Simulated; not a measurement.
# Cost against accuracy in the optics of CdF2

Aim: to see which settings the spectrum of CdF2 depends on, and what each costs.

Program: an electronic-structure code. Level of theory: DFT, PBE, plane-wave PAW, default files, scalar-relativistic, independent-particle optical response without local fields. Results are calculated unless marked as measured.

Report form: the programs' logs are mostly left out.

## Step 1: The structure

Symmetry: Fm-3m, No. 225, cubic system. Conventional cell: a = 5.388 Å, b = 5.388 Å, c = 5.388 Å, α = 90.00°, β = 90.00°, γ = 90.00°. Nearest to Cd lie 8 F at 2.33 Å. F has 4 Cd at 2.33 Å nearest. Farther neighbours and most contacts between anions are not listed.

## Step 2: Spectrum

With the density converged, the vertical transitions are summed over the zone.

The input, input.yaml:

```yaml
crystal:
  lattice:
    - [0.0, 2.694, 2.694]
    - [2.694, 0.0, 2.694]
    - [2.694, 2.694, 0.0]
  atoms:
    - { symbol: Cd, position: [0.0, 0.0, 0.0] }
    - { symbol: F, position: [0.75, 0.75, 0.75] }
    - { symbol: F, position: [0.25, 0.25, 0.25] }
kpoints:
  mp_grid: { grid: [7, 7, 7] }
scf:
  occupations: { method: fixed }
hamiltonian:
  xc: pbe
  pseudopotentials: { kind: paw }
output:
  optics:
    e_range: [0, 20]
    de: 0.05
    sigma: 0.1
    nscf_kmesh: { grid: [10, 10, 10] }
    bands: auto
```

Run with:

```bash
dft run input.yaml --threads 2 --pin off --max-ram 5120MiB --backend cpu --events-out ev --progress --plain --runs-dir out
```

Wall time 31 s (2 threads of Intel Xeon Platinum 8259CL at 2.50GHz (Skylake/Cascade Lake), shared host); peak memory 0.75 GiB; 59 s of CPU time.

This step gave:

```
electronic dielectric constant ε∞, mean over x, y and z (by symmetry where fewer were run)                                                          : 2.945
absorption onset, first axis (α over 10⁴ cm⁻¹, or the direct gap if that lies higher)                                                               : 3.852 eV
main peak of Im epsilon, first axis                                                                                                                 : 10.28 eV
centre of weight of the strongest loss peak in the window                                                                                           : 15.80 eV
photocurrent from vertical transitions in a film 500 nm thick on a perfect mirror (two passes), AM1.5G, no front reflection, all carriers collected : 0.1167 mA/cm²
least direct gap on the mesh                                                                                                                        : 3.598 eV
bands summed                                                                                                                                        : 71
spectra valid up to                                                                                                                                 : 66.4909 eV
program's estimate of the k-sum error in Im epsilon                                                                                                 : 0.06 %
electrons in the f-sum                                                                                                                              : 24.94
```

The Im ε, any direction has structure finer than the step of the table below, so its rows give means over 1 eV, whole bins alone (the curve runs from 0 to 20 eV). Peaks (eV: height): 8.9: 1.59, 10.3: 3.28, 12.4: 3.04, 13.7: 2.92, 17.8: 1.46.

The Im ε, any direction by photon energy; means over each step:

photon energy (eV), Im ε, any direction and a bar:
```
        3       0.00 
        4       0.33 ####
        5       1.09 ############
        6       1.29 ##############
        7       1.33 ###############
        8       1.16 #############
        9       1.23 ##############
       10       2.27 #########################
       11       1.45 ################
       12       1.77 ####################
       13       1.82 ####################
       14       2.67 ##############################
       15       1.85 #####################
       16       1.13 #############
       17       0.87 ##########
       18       1.15 #############
       19       0.80 #########
```

## Step 3: Line width, 0.5 eV

Only the lines' width or shape changes, not the transitions.

input.yaml: that of step 2 with these lines changed.

```diff
@@ -20,3 +20,3 @@
     de: 0.05
-    sigma: 0.1
+    sigma: 0.5
     nscf_kmesh: { grid: [10, 10, 10] }
```

Wall time 16 s (2 threads); peak memory 0.69 GiB.

Numbers from this step:

- electronic dielectric constant ε∞, mean over x, y and z (by symmetry where fewer were run): 2.948
- absorption onset, first axis (α over 10⁴ cm⁻¹, or the direct gap if that lies higher): 3.645 eV
- main peak of Im epsilon, first axis: 13.96 eV
- centre of weight of the strongest loss peak in the window: 16.64 eV
- photocurrent from vertical transitions in a film 500 nm thick on a perfect mirror (two passes), AM1.5G, no front reflection, all carriers collected: 0.2267 mA/cm²
- bands summed: 73
- spectra valid up to: 66.6768 eV
- program's estimate of the k-sum error in Im epsilon: 0.08 %
- electrons in the f-sum: 25.16

The Im ε has structure finer than the step of the table below, so its rows give means over 0.5 eV, whole bins alone (the curve runs from 0 to 20 eV). Peaks (eV: height): base run 8.95: 1.59, 10.30: 3.28, 12.40: 3.04, 13.70: 2.92, 17.75: 1.46; line width, 0.5 eV 10.30: 2.49, 13.95: 2.63, 17.70: 1.20.

The runs together. The Im ε by photon energy; means over each step:

```tsv
photon energy (eV)	base run	line width, 0.5 eV
2.5	0	7.6e-5
3.0	0	0.00417
3.5	0.00910	0.0639
4.0	0.261	0.341
4.5	0.862	0.782
5.0	1.11	1.08
5.5	1.23	1.21
6.0	1.29	1.28
6.5	1.32	1.32
7.0	1.33	1.33
7.5	1.33	1.30
8.0	1.17	1.18
8.5	0.999	1.13
9.0	1.37	1.25
9.5	1.21	1.49
10.0	2.36	2.19
10.5	2.74	2.32
11.0	1.25	1.51
11.5	0.958	1.18
12.0	1.63	1.68
12.5	2.36	2.01
13.0	1.61	1.93
13.5	2.46	2.35
14.0	2.71	2.61
14.5	2.51	2.41
15.0	1.82	1.84
15.5	1.19	1.30
16.0	1.12	1.12
16.5	1.02	0.974
17.0	0.701	0.902
17.5	1.31	1.13
18.0	1.11	1.12
18.5	0.934	0.946
19.0	0.809	0.800
19.5	0.611	0.703
```

ε∞ stays at 2.95, the least direct gap stays at 3.60 eV, the onset goes from 3.85 to 3.64 eV and the main peak, at 10.3 eV before, now lies at 14.0 eV (another peak of like height takes the lead), in 53 % of the base run's time.

## Step 4: Settings drawn wide

Against step 2, at the same geometry, the occupations and the smearing width change.

A run with unusual but legal settings.

input.yaml: that of step 3 with these lines changed.

```diff
@@ -12,3 +12,3 @@
 scf:
-  occupations: { method: fixed }
+  occupations: { method: gaussian, width: 0.05 }
 hamiltonian:
@@ -20,3 +20,3 @@
     de: 0.05
-    sigma: 0.5
+    sigma: 0.1
     nscf_kmesh: { grid: [10, 10, 10] }
```

The job ended after 29 s (2 threads; peak memory 0.75 GiB; 56 s of CPU time).

Read-outs, printed or worked out from the files:

```
electronic dielectric constant ε∞, mean over x, y and z (by symmetry where fewer were run)                                                          : 2.945
absorption onset, first axis (α over 10⁴ cm⁻¹, or the direct gap if that lies higher)                                                               : 3.852 eV
main peak of Im epsilon, first axis                                                                                                                 : 10.28 eV
centre of weight of the strongest loss peak in the window                                                                                           : 15.80 eV
photocurrent from vertical transitions in a film 500 nm thick on a perfect mirror (two passes), AM1.5G, no front reflection, all carriers collected : 0.1167 mA/cm²
bands summed                                                                                                                                        : 71
spectra valid up to                                                                                                                                 : 66.4909 eV
program's estimate of the k-sum error in Im epsilon                                                                                                 : 0.06 %
electrons in the f-sum                                                                                                                              : 24.94
```

The Im ε has structure finer than the step of the table below, so its rows give means over 1 eV, whole bins alone (the curve runs from 0 to 20 eV). Peaks (eV: height): base run 8.9: 1.59, 10.3: 3.28, 12.4: 3.04, 13.7: 2.92, 17.8: 1.46; settings drawn wide 8.9: 1.59, 10.3: 3.28, 12.4: 3.04, 13.7: 2.92, 17.8: 1.46.

The runs together. Im ε against photon energy; means over each step:

```tsv
photon energy (eV)	base run	settings drawn wide
3	2.1e-5	2.1e-5
4	0.328	0.328
5	1.09	1.09
6	1.29	1.29
7	1.33	1.33
8	1.16	1.16
9	1.23	1.23
10	2.27	2.27
11	1.45	1.45
12	1.77	1.77
13	1.82	1.82
14	2.67	2.67
15	1.85	1.85
16	1.13	1.13
17	0.866	0.866
18	1.15	1.15
19	0.802	0.802
```

ε∞ stays at 2.95, the least direct gap stays at 3.60 eV, the onset stays at 3.85 eV and the main peak stays at 10.3 eV, at about the same cost.

## Step 5: Settings drawn wide

A setting or two is moved away from the usual value to see whether the spectrum cares.

input.yaml: that of step 4 with these lines changed.

```diff
@@ -12,6 +12,6 @@
 scf:
-  occupations: { method: gaussian, width: 0.05 }
+  occupations: { method: fermi_dirac, width: 0.005 }
 hamiltonian:
   xc: pbe
-  pseudopotentials: { kind: paw }
+  pseudopotentials: { kind: nc, accuracy: standard }
 output:
```

The job ended after 41 s (2 threads; peak memory 1.1 GiB; 80 s of CPU time).

Numbers from this step:

| Property | Result |
| --- | --- |
| electronic dielectric constant ε∞, mean over x, y and z (by symmetry where fewer were run) | 2.911 |
| absorption onset, first axis (α over 10⁴ cm⁻¹, or the direct gap if that lies higher) | 3.870 eV |
| main peak of Im epsilon, first axis | 10.31 eV |
| centre of weight of the strongest loss peak in the window | 16.68 eV |
| photocurrent from vertical transitions in a film 500 nm thick on a perfect mirror (two passes), AM1.5G, no front reflection, all carriers collected | 0.1014 mA/cm² |
| least direct gap on the mesh | 3.619 eV |
| spectra valid up to | 67.2606 eV |
| program's estimate of the k-sum error in Im epsilon | 0.07 % |
| electrons in the f-sum | 24.42 |

The Im ε has structure finer than the step of the table below, so its rows give means over 1 eV, whole bins alone (the curve runs from 0 to 20 eV). Peaks (eV: height): base run 8.9: 1.59, 10.3: 3.28, 12.4: 3.04, 13.7: 2.92, 17.8: 1.46; settings drawn wide 8.9: 1.58, 10.3: 3.26, 12.4: 2.99, 13.8: 2.91, 17.8: 1.44.

The runs together. Table of Im ε by photon energy; means over each step:

```tsv
photon energy (eV)	base run	settings drawn wide
3	2.1e-5	1.0e-5
4	0.328	0.310
5	1.09	1.08
6	1.29	1.27
7	1.33	1.32
8	1.16	1.16
9	1.23	1.23
10	2.27	2.21
11	1.45	1.46
12	1.77	1.73
13	1.82	1.80
14	2.67	2.66
15	1.85	1.88
16	1.13	1.12
17	0.866	0.853
18	1.15	1.15
19	0.802	0.796
```

ε∞ goes from 2.95 to 2.91, the least direct gap goes from 3.60 to 3.62 eV, the onset goes from 3.85 to 3.87 eV and the main peak stays at 10.3 eV, at 1.3 times the base run's time.

## Step 6: Cost and result

Times are for 2 threads of Intel Xeon Platinum 8259CL at 2.50GHz (Skylake/Cascade Lake), shared host. The runs compared:

```tsv
no.	run	main peak of Im epsilon, first axis (eV)	absorption onset, first axis (α over 10⁴ cm⁻¹, or the direct gap if that lies higher) (eV)	centre of weight of the strongest loss peak in the window (eV)	electronic dielectric constant ε∞, mean over x, y and z (by symmetry where fewer were run)	time	memory (GiB)
1	spectrum	10.28	3.852	15.80	2.945	31 s	0.75
2	line width, 0.5 eV	13.96	3.645	16.64	2.948	16 s	0.69
3	settings drawn wide	10.28	3.852	15.80	2.945	29 s	0.75
4	settings drawn wide	10.31	3.870	16.68	2.911	41 s	1.1
```

## Step 7: Summary of results

```yaml
electronic_dielectric_constant_eps_infinity_mean_over_x_y_and_z_by_symmetry_where_fewer_were_run_independent_particles: 2.95
absorption_onset_first_axis_alpha_over_1e4_cm_minus1_or_the_direct_gap_if_that_lies_higher: 3.85 eV
main_peak_of_im_epsilon_first_axis: 10.3 eV
centre_of_weight_of_the_strongest_loss_peak_in_the_window_first_axis: 15.8 eV
photocurrent_from_vertical_transitions_in_a_film_500_nm_thick_on_a_perfect_mirror_two_passes_am1p5g_no_front_reflection_all_carriers_collected: 0.117 mA/cm²
```

In words: ε∞ moves most in “settings drawn wide” (-1 %). It changes by under 1 % in “line width, 0.5 eV” and “settings drawn wide”. The absorption coefficient passes 10⁴ cm⁻¹ at 3.85 eV, in the ultraviolet, so the visible is passed. Excitons and phonon-assisted transitions are missing, and so are local fields; PBE gaps are as a rule too small, which pulls the onset down and ε∞ up. In the base run ε includes the program's bounded estimate of what the bands above those summed add.

[Logs are printed without paths, hosts, clocks, repeated set-up lines and the standing remarks that a program may print on its own settings, such as how far it seeks lower states.]

[Hosts, paths, dates, database ids (printed as entryN), source tags and the programs' standing remarks are cut or masked in the printed files.]
